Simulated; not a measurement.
**SrCl2 (Fm-3m): Sr_i (8-fold void), q = +2**

How does the lattice of SrCl2 (Fm-3m) respond to Sr_i (8-fold void) at charge +2, and which states lie at the filling edge? The model is a cell of 54 host atoms with 1 Sr put in.

Method: plane-wave PAW DFT, PBEsol; relaxation and single points of a defect supercell at fixed charge in a uniform background.

**1. The starting structure**

The cell holds 55 atoms: 19 Sr and 36 Cl. Cell: a = 9.769 Å, b = 14.653 Å, c = 14.653 Å, α = 60.0°, β = 60.0°, γ = 60.0°. It derives from SrCl2 (space group Fm-3m). Nearest the centre at fractional (0.250, 0.833, 0.167): Sr55 at 0.00 Å, Cl11 at 2.99 Å, Cl24 at 2.99 Å, Cl20 at 2.99 Å, Cl48 at 2.99 Å, Cl21 at 2.99 Å, Cl47 at 2.99 Å, Cl3 at 2.99 Å. The cell carries charge +2.

Screening for the image-charge correction: ε∞ = 3.02, ε0 = 7.80, from a response run on this crystal (DFPT, PBEsol) at that run's own cell.

The cell's shortest repeat is 9.8 Å.

**2. Relaxing the atoms, PBEsol**

Random displacements of about 0.05 Å break the site symmetry at the start, so that the relaxation can reach a distorted minimum if there is one. Forces are taken at one point at (¼, ¼, ¼). The cell holds 2 electrons fewer than the neutral one, with a uniform background that keeps it neutral on the whole.

The input, qp2.relax/input.yaml:

```yaml
crystal:
  lattice:
    - [0.0, 6.90765922, 6.90765922]
    - [10.36148883, 0.0, 10.36148883]
    - [10.36148883, 10.36148883, 0.0]
  atoms:
    - { symbol: Sr, position: [0.0, 0.0, 0.0] }
    - { symbol: Cl, position: [0.375, 0.25, 0.25] }
    - { symbol: Cl, position: [0.125, 0.08333333, 0.08333333] }
    - { symbol: Sr, position: [0.0, 0.0, 0.33333333] }
    - { symbol: Cl, position: [0.375, 0.25, 0.58333333] }
    - { symbol: Cl, position: [0.125, 0.08333333, 0.41666667] }
    - { symbol: Sr, position: [0.0, 0.0, 0.66666667] }
    - { symbol: Cl, position: [0.375, 0.25, 0.91666667] }
    - { symbol: Cl, position: [0.125, 0.08333333, 0.75] }
    - { symbol: Sr, position: [0.0, 0.33333333, 0.0] }
    - { symbol: Cl, position: [0.375, 0.58333333, 0.25] }
    - { symbol: Cl, position: [0.125, 0.41666667, 0.08333333] }
    - { symbol: Sr, position: [0.0, 0.33333333, 0.33333333] }
    - { symbol: Cl, position: [0.375, 0.58333333, 0.58333333] }
    - { symbol: Cl, position: [0.125, 0.41666667, 0.41666667] }
    - { symbol: Sr, position: [0.0, 0.33333333, 0.66666667] }
    - { symbol: Cl, position: [0.375, 0.58333333, 0.91666667] }
    - { symbol: Cl, position: [0.125, 0.41666667, 0.75] }
    - { symbol: Sr, position: [0.0, 0.66666667, 0.0] }
    - { symbol: Cl, position: [0.375, 0.91666667, 0.25] }
    - { symbol: Cl, position: [0.125, 0.75, 0.08333333] }
    - { symbol: Sr, position: [0.0, 0.66666667, 0.33333333] }
    - { symbol: Cl, position: [0.375, 0.91666667, 0.58333333] }
    - { symbol: Cl, position: [0.125, 0.75, 0.41666667] }
    - { symbol: Sr, position: [0.0, 0.66666667, 0.66666667] }
    - { symbol: Cl, position: [0.375, 0.91666667, 0.91666667] }
    - { symbol: Cl, position: [0.125, 0.75, 0.75] }
    - { symbol: Sr, position: [0.5, 0.0, 0.0] }
    - { symbol: Cl, position: [0.875, 0.25, 0.25] }
    - { symbol: Cl, position: [0.625, 0.08333333, 0.08333333] }
    - { symbol: Sr, position: [0.5, 0.0, 0.33333333] }
    - { symbol: Cl, position: [0.875, 0.25, 0.58333333] }
    - { symbol: Cl, position: [0.625, 0.08333333, 0.41666667] }
    - { symbol: Sr, position: [0.5, 0.0, 0.66666667] }
    - { symbol: Cl, position: [0.875, 0.25, 0.91666667] }
    - { symbol: Cl, position: [0.625, 0.08333333, 0.75] }
    - { symbol: Sr, position: [0.5, 0.33333333, 0.0] }
    - { symbol: Cl, position: [0.875, 0.58333333, 0.25] }
    - { symbol: Cl, position: [0.625, 0.41666667, 0.08333333] }
    - { symbol: Sr, position: [0.5, 0.33333333, 0.33333333] }
    - { symbol: Cl, position: [0.875, 0.58333333, 0.58333333] }
    - { symbol: Cl, position: [0.625, 0.41666667, 0.41666667] }
    - { symbol: Sr, position: [0.5, 0.33333333, 0.66666667] }
    - { symbol: Cl, position: [0.875, 0.58333333, 0.91666667] }
    - { symbol: Cl, position: [0.625, 0.41666667, 0.75] }
    - { symbol: Sr, position: [0.5, 0.66666667, 0.0] }
    - { symbol: Cl, position: [0.875, 0.91666667, 0.25] }
    - { symbol: Cl, position: [0.625, 0.75, 0.08333333] }
    - { symbol: Sr, position: [0.5, 0.66666667, 0.33333333] }
    - { symbol: Cl, position: [0.875, 0.91666667, 0.58333333] }
    - { symbol: Cl, position: [0.625, 0.75, 0.41666667] }
    - { symbol: Sr, position: [0.5, 0.66666667, 0.66666667] }
    - { symbol: Cl, position: [0.875, 0.91666667, 0.91666667] }
    - { symbol: Cl, position: [0.625, 0.75, 0.75] }
    - { symbol: Sr, position: [0.25, 0.833333, 0.166667] }
  host:
    repeats: [2, 3, 3]
    atoms:
      - { symbol: Sr, position: [0.0, 0.0, 0.0] }
      - { symbol: Cl, position: [0.75, 0.75, 0.75] }
      - { symbol: Cl, position: [0.25, 0.25, 0.25] }
total_charge: 2
basis:
  ecutwfc: 420
  xc_grid: 2
hamiltonian:
  xc: pbesol
kpoints:
  mp_grid: { grid: [1, 1, 1], shift: [0.25, 0.25, 0.25] }
scf:
  occupations: { method: fixed }
  max_iter: 60
output:
  forces: true
  charged_corrections:
    epsilon: 3.02
    static_epsilon: 7.8
    defect_position: [0.25, 0.833333, 0.166667]
relax:
  f_tol: 0.02
  max_steps: 80
  random_displacement: { amplitude: 0.05, seed: 1979 }
checkpoint:
  write: "../qp2.relax.run"
  compress: false
  write_wavefunctions: true
  write_every: 100000
```

On the command line:

```bash
$ dft run input.yaml --threads 4 --pin off --max-ram 14131MiB --backend cpu --events-out ev --progress --plain --runs-dir out
```

Numbers of over 12 decimals in the logs are rounded to 6 here.

Output:

```text
[... repeated set-up lines and file paths are left out, and long positions are rounded to six places ...]
Engine: dft, aarch64-unknown-linux-gnu
Pseudopotentials: kind: paw
Pseudopotential: Sr, paw, valence charge 10, recommended cutoff 420 eV (normal), Sr.paw
Pseudopotential: Cl, paw, valence charge 7, recommended cutoff 420 eV (normal), Cl.paw
Functional definition: PBEsol
  exchange = pbesol_x
  correlation = pbesol_c
Crystal: 55 atoms, lattice volume = 1483.219 Å³
Basis set: ecut = 420 eV, 29085 PW (Γ), exchange–correlation on 144×200×200 points (8 copies of the dense FFT grid, shifted against one another)
Bands: 275, of which v1, the nominal top of the filled ones, is band 220 counted from 1 (219 counted from 0)
Symmetry: 1 space group operations
k-points: 1
Non-local potential: Sr, projectors of the file, l = 0: 3, l = 1: 2, l = 2: 2
Non-local potential: Cl, projectors of the file, l = 0: 2, l = 1: 2, l = 2: 2
PAW form: soft (Blöchl's): semilocal exchange-correlation on the pseudo side does not see the compensation charge
PAW frozen core: Sr, regenerated for the run's functional, and the local potential with it (the file was generated under x = pbe(κ = 0.804, μ = 0.219515), c = pbe(β = 0.066725))
PAW frozen core: Cl, regenerated for the run's functional, and the local potential with it (the file was generated under x = pbe(κ = 0.804, μ = 0.219515), c = pbe(β = 0.066725))
PAW one-centre angular grid: Sr, 110 points (default); XC on 64 Gauss nodes
PAW one-centre angular grid: Cl, 110 points (default); XC on 64 Gauss nodes
Initial density: superposition of atomic densities (neutral atoms scaled as one to the charged cell's electrons: chi_scale 0, normalization atom), corrected by the library's trained network
Initial wavefunctions: pseudopotential atomic-orbital guess
Functional: x = pbesol(κ = 0.804, μ = 0.123457), c = pbesol(β = 0.046)
SCF iter   1: F=—  HF=-104689.285363 eV  |F-HF|=—  |Δ(HF+E_count)|=         —  Δρ=3.55e-3  dr2=3.73e-1  ethr=1.77e-3  ⟨swp⟩=7.0  Hψ=1124  notcnv=0  defer=53
preconditioner: auto → Resta (q_TF=auto, 2.228 Å⁻¹)  ε∞=2.9  [insulator: Δε(μ)=3.502 eV  Ē_g=14.132 eV  n_scr=280 (ndim 8)  ℏωp=19.3 eV  f_vac=0.077  ε∞_Penn≈2.9]
SCF iter   2: F=—  HF=-104689.177300 eV  |F-HF|=—  |Δ(HF+E_count)|=   1.08e-1  Δρ=1.66e-3  dr2=8.37e-2  ethr=8.48e-5  ⟨swp⟩=4.0  Hψ=498  notcnv=0  defer=53
SCF iter   3: F=—  HF=-104689.154730 eV  |F-HF|=—  |Δ(HF+E_count)|=   2.26e-2  Δρ=4.65e-4  dr2=4.28e-3  ethr=1.90e-5  ⟨swp⟩=4.0  Hψ=431  notcnv=0  defer=53
SCF iter   4: F=—  HF=-104689.155935 eV  |F-HF|=—  |Δ(HF+E_count)|=   1.21e-3  Δρ=9.62e-5  dr2=2.31e-4  ethr=9.73e-7  ⟨swp⟩=3.0  Hψ=499  notcnv=0  defer=53
SCF iter   5: F=—  HF=-104689.156113 eV  |F-HF|=—  |Δ(HF+E_count)|=   1.77e-4  Δρ=2.86e-5  dr2=2.14e-5  ethr=5.25e-8  ⟨swp⟩=2.0  Hψ=425  notcnv=0  defer=53
SCF iter   6: F=-104689.156173 eV  HF=-104689.156169 eV  |F-HF|=4.19e-6  |Δ(HF+E_count)|=   5.64e-5  Δρ=1.05e-5  dr2=2.75e-6  ethr=2.27e-9  ⟨swp⟩=5.0  Hψ=933  notcnv=0
SCF 1 converged in 6 iterations: F = -104689.156173 eV  dr2 = 2.75e-6
  greatest PAW one-centre occupation: 0.986 electrons in one spin orbital (limit 2), on the Sr atom at site 54 (counted from 0), in its partial waves of l = 0
relax step   1: F+E_penalty+E_count = -104689.15617342 eV  Δ(F+E_penalty+E_count) = +0.000e0 eV  max|allowed force component| = 2.180e0 eV/Å  Δτ_max = 0.0000 Å  (6 SCF iters, dr2 threshold 1.00e-5 eV, accepted)
[... the SCF cycles and remarks between the steps are left out from here to the last step ...]
relax step   2: F+E_penalty+E_count = -104691.03762465 eV  Δ(F+E_penalty+E_count) = -1.881e0 eV  max|allowed force component| = 5.925e-1 eV/Å  Δτ_max = 0.1970 Å  (6 SCF iters, dr2 threshold 1.00e-4 eV, accepted)
relax step   3: F+E_penalty+E_count = -104691.33251660 eV  Δ(F+E_penalty+E_count) = -2.949e-1 eV  max|allowed force component| = 3.689e-2 eV/Å  Δτ_max = 0.1197 Å  (6 SCF iters, dr2 threshold 2.19e-5 eV, accepted)
SCF iter   1: F=—  HF=-104691.335822 eV  |F-HF|=—  |Δ(HF+E_count)|=         —  Δρ=3.80e-4  dr2=3.35e-3  ethr=1.38e-5  ⟨swp⟩=6.0  Hψ=519  notcnv=0  defer=53
SCF iter   2: F=—  HF=-104691.335150 eV  |F-HF|=—  |Δ(HF+E_count)|=   6.71e-4  Δρ=1.75e-4  dr2=5.67e-4  ethr=7.61e-7  ⟨swp⟩=2.0  Hψ=398  notcnv=0  defer=53
SCF iter   3: F=—  HF=-104691.335033 eV  |F-HF|=—  |Δ(HF+E_count)|=   1.17e-4  Δρ=4.80e-5  dr2=2.28e-5  ethr=1.29e-7  ⟨swp⟩=3.0  Hψ=395  notcnv=0  defer=53
SCF iter   4: F=—  HF=-104691.335348 eV  |F-HF|=—  |Δ(HF+E_count)|=   3.15e-4  Δρ=1.18e-5  dr2=2.81e-6  ethr=5.19e-9  ⟨swp⟩=2.0  Hψ=445  notcnv=0  defer=53
SCF iter   5: F=—  HF=-104691.335349 eV  |F-HF|=—  |Δ(HF+E_count)|=   1.11e-6  Δρ=3.00e-6  dr2=1.84e-7  ethr=6.40e-10  ⟨swp⟩=2.0  Hψ=334  notcnv=0  defer=53
SCF iter   6: F=-104691.335349 eV  HF=-104691.335349 eV  |F-HF|=4.29e-8  |Δ(HF+E_count)|=   2.00e-7  Δρ=1.03e-6  dr2=2.54e-8  ethr=2.27e-11  ⟨swp⟩=4.0  Hψ=920  notcnv=0
SCF 4 converged in 6 iterations: F = -104691.335349 eV  dr2 = 2.54e-8
relax step   4: F+E_penalty+E_count = -104691.33534914 eV  Δ(F+E_penalty+E_count) = -2.833e-3 eV  max|allowed force component| = 3.839e-3 eV/Å  Δτ_max = 0.0109 Å  (6 SCF iters, accepted)
NSCF: frozen V_eff on 1 k-points
the band table was solved once a step of the walk had ended and its energy, with any forces and stress, was formed, with the checks that follow a solve (1443 applications of the Hamiltonian). They found nothing against the state; [...]
SCF converged after 6 iterations
Free energy (F): -104691.335349 eV
Harris-Foulkes:  -104691.335349 eV  (|F-HF|=4.29e-8)
Internal energy: -104691.335349 eV  (E = F + TS)
E sigma→0 (E₀):  -104691.335349 eV
Fermi energy:    3.478519 eV
--- Per-component energies (eV) ---
  E_band       = -2569.976613
  E_kinetic    = 10455.777811
  E_local      = -21564.525175  (includes V_loc(G=0)·N_el)
  E_nonlocal   = 4901.171722
  E_hartree    = 5891.416078
  E_xc         = -7084.361879
  E_vxc        = -7449.044578  (∫ρ·V_xc dr)
  E_paw        = -73351.647076  (= ΣΔE_a)
  E_vpaw       = -696.190107  (= ΣTr[D̂ρ^β])
  E_aug_tail   = 0.003352  (compensation charges beyond the density's cutoff)
  E_ewald      = -23944.546338
  E_core_change = 5.376157  (= ΣΔE_core)
  E_smearing   = -0.000000  (= −TS)
  E_closure    = 0.000000  (closes the sum)
  E_deformation_potential = 24.473438  (in the stress; not in F)
  Σ components = -104691.335349   (vs F -104691.335349, Δ=0.00e0)
--- Forces (eV/Å), atoms counted from 1 ---
  atom   1  Sr    -0.00344637     0.00052575    -0.00330018
  atom   2  Cl     0.00167973    -0.00000762    -0.00028584
  atom   3  Cl     0.00074733    -0.00064020     0.00019130
  [... 7 atoms left out ...]
  atom  11  Cl    -0.00369761     0.00042071    -0.00237801
  [... 8 atoms left out ...]
  atom  20  Cl     0.00182082     0.00132702    -0.00071451
  atom  21  Cl    -0.00199250     0.00102094    -0.00007711
  [... 2 atoms left out ...]
  atom  24  Cl     0.00094271    -0.00214613     0.00108259
  [... 1 atom left out ...]
  atom  26  Cl     0.00056541    -0.00040486     0.00250135
  [... 20 atoms left out ...]
  atom  47  Cl     0.00376889    -0.00134677     0.00171735
  atom  48  Cl    -0.00311963    -0.00184997     0.00061905
  atom  49  Sr     0.00064704    -0.00118259    -0.00060591
  [... 5 atoms left out ...]
  atom  55  Sr    -0.00114573     0.00167094     0.00223889
  max |Σ_I F_I| component: 1.14e-5 eV/Å
--- Charged-cell corrections in eV (Makov–Payne, q = +2.000 e, ε = 7.800) ---
  F (periodic)     = -104691.335349  (uncorrected; the corrections below are reported, never added to it)
  E_corr1          = +0.907918  (monopole, q²α_M/2εL)
  F Makov-Payne    = -104690.427432  (F + E_corr1; no measured alignment; for a localised charge, not one spread in a band: unchecked)
  no potential alignment in this run, which stands beside a crystal: run the host's input off dft write-host-input, and read the two finished runs by dft place-levels (neither reads a slab, a wire or a sheet, whose cell leaves a vacuum)
--- Band table (eV) ---
  k-point 0: bands = ["-29.3324", "-29.1305", "-29.1299", "-29.1286", [... 267 left out ...] "10.9589", "10.9695", "11.0056", "11.0117"]
--- Relaxed structure (4 steps of the walk, 4 accepted, 0 SCFs on fresh bases) ---
  F+E_penalty+E_count = -104691.33534914 eV   max|allowed force component| = 3.839e-3 eV/Å
  atoms:
    - { symbol: Sr, position: [-0.017159, 0.014429, -0.013307] }
    - { symbol: Cl, position: [0.375538, 0.250415, 0.249412] }
    - { symbol: Cl, position: [0.128934, 0.076518, 0.085121] }
    [... 7 atoms left out ...]
    - { symbol: Cl, position: [0.370620, 0.591303, 0.247506] }
    [... 8 atoms left out ...]
    - { symbol: Cl, position: [0.371284, 0.914607, 0.246877] }
    - { symbol: Cl, position: [0.128170, 0.753314, 0.085722] }
    [... 2 atoms left out ...]
    - { symbol: Cl, position: [0.129113, 0.752646, 0.409053] }
    [... 1 atom left out ...]
    - { symbol: Cl, position: [0.370735, 0.914895, 0.923733] }
    [... 20 atoms left out ...]
    - { symbol: Cl, position: [0.885735, 0.914940, 0.247647] }
    - { symbol: Cl, position: [0.613944, 0.752673, 0.085262] }
    - { symbol: Sr, position: [0.516921, 0.653417, 0.345908] }
    [... 5 atoms left out ...]
    - { symbol: Sr, position: [0.249725, 0.833869, 0.166383] }
```

Wall time 57 s (4 threads of Arm Neoverse V2, shared host); peak memory 2.4 GiB.

Relaxation path:

| step | energy less that of the first step (eV) | largest force component (eV/Å) |
| --- | --- | --- |
| 1 | 0.0000 | 2.1796 |
| 2 | -1.8815 | 0.5925 |
| 3 | -2.1763 | 0.0369 |
| 4 | -2.1792 | 0.0038 |

The atoms that moved most (Å, from the sites as typed, ahead of the random displacement, the mean shift of all atoms taken out):

| atom | dx | dy | dz | length |
| --- | --- | --- | --- | --- |
| Sr4 | 0.261 | 0.000 | 0.000 | 0.261 |
| Sr46 | -0.261 | 0.001 | 0.001 | 0.261 |
| Sr1 | 0.010 | -0.252 | 0.026 | 0.253 |
| Sr22 | 0.008 | 0.025 | -0.252 | 0.253 |
| Sr49 | -0.009 | 0.252 | -0.025 | 0.253 |
| Sr28 | -0.009 | -0.025 | 0.251 | 0.252 |
| Cl20 | -0.056 | -0.053 | -0.052 | 0.093 |
| Cl21 | 0.057 | 0.051 | 0.052 | 0.092 |

The largest force component ends at 0.0038 eV/Å, within the tolerance of 0.02 eV/Å. The energy fell by 2.18 eV, counted from the randomly displaced start.

Neighbours of Sr55 at the end:

| atom | distance (Å) |
| --- | --- |
| Cl21 | 2.898 |
| Cl20 | 2.899 |
| Cl11 | 2.902 |
| Cl3 | 2.903 |
| Cl26 | 2.903 |
| Cl47 | 2.903 |
| Cl24 | 2.903 |
| Cl48 | 2.905 |

[end of part 1 of 2]

[Logs are printed without paths, hosts, clocks, repeated set-up lines and the standing remarks that a program may print on its own settings, such as how far it seeks lower states.]

[Hosts, paths, dates, database ids (printed as entryN), source tags and the programs' standing remarks are cut or masked in the printed files.]

[A defect's name tells the site on which it was built; relaxed atoms can leave that site.]

[For some hosts the program warned that the k-mesh of the response run may be too coarse for force constants and the static dielectric constant; such warnings are not shown here.]
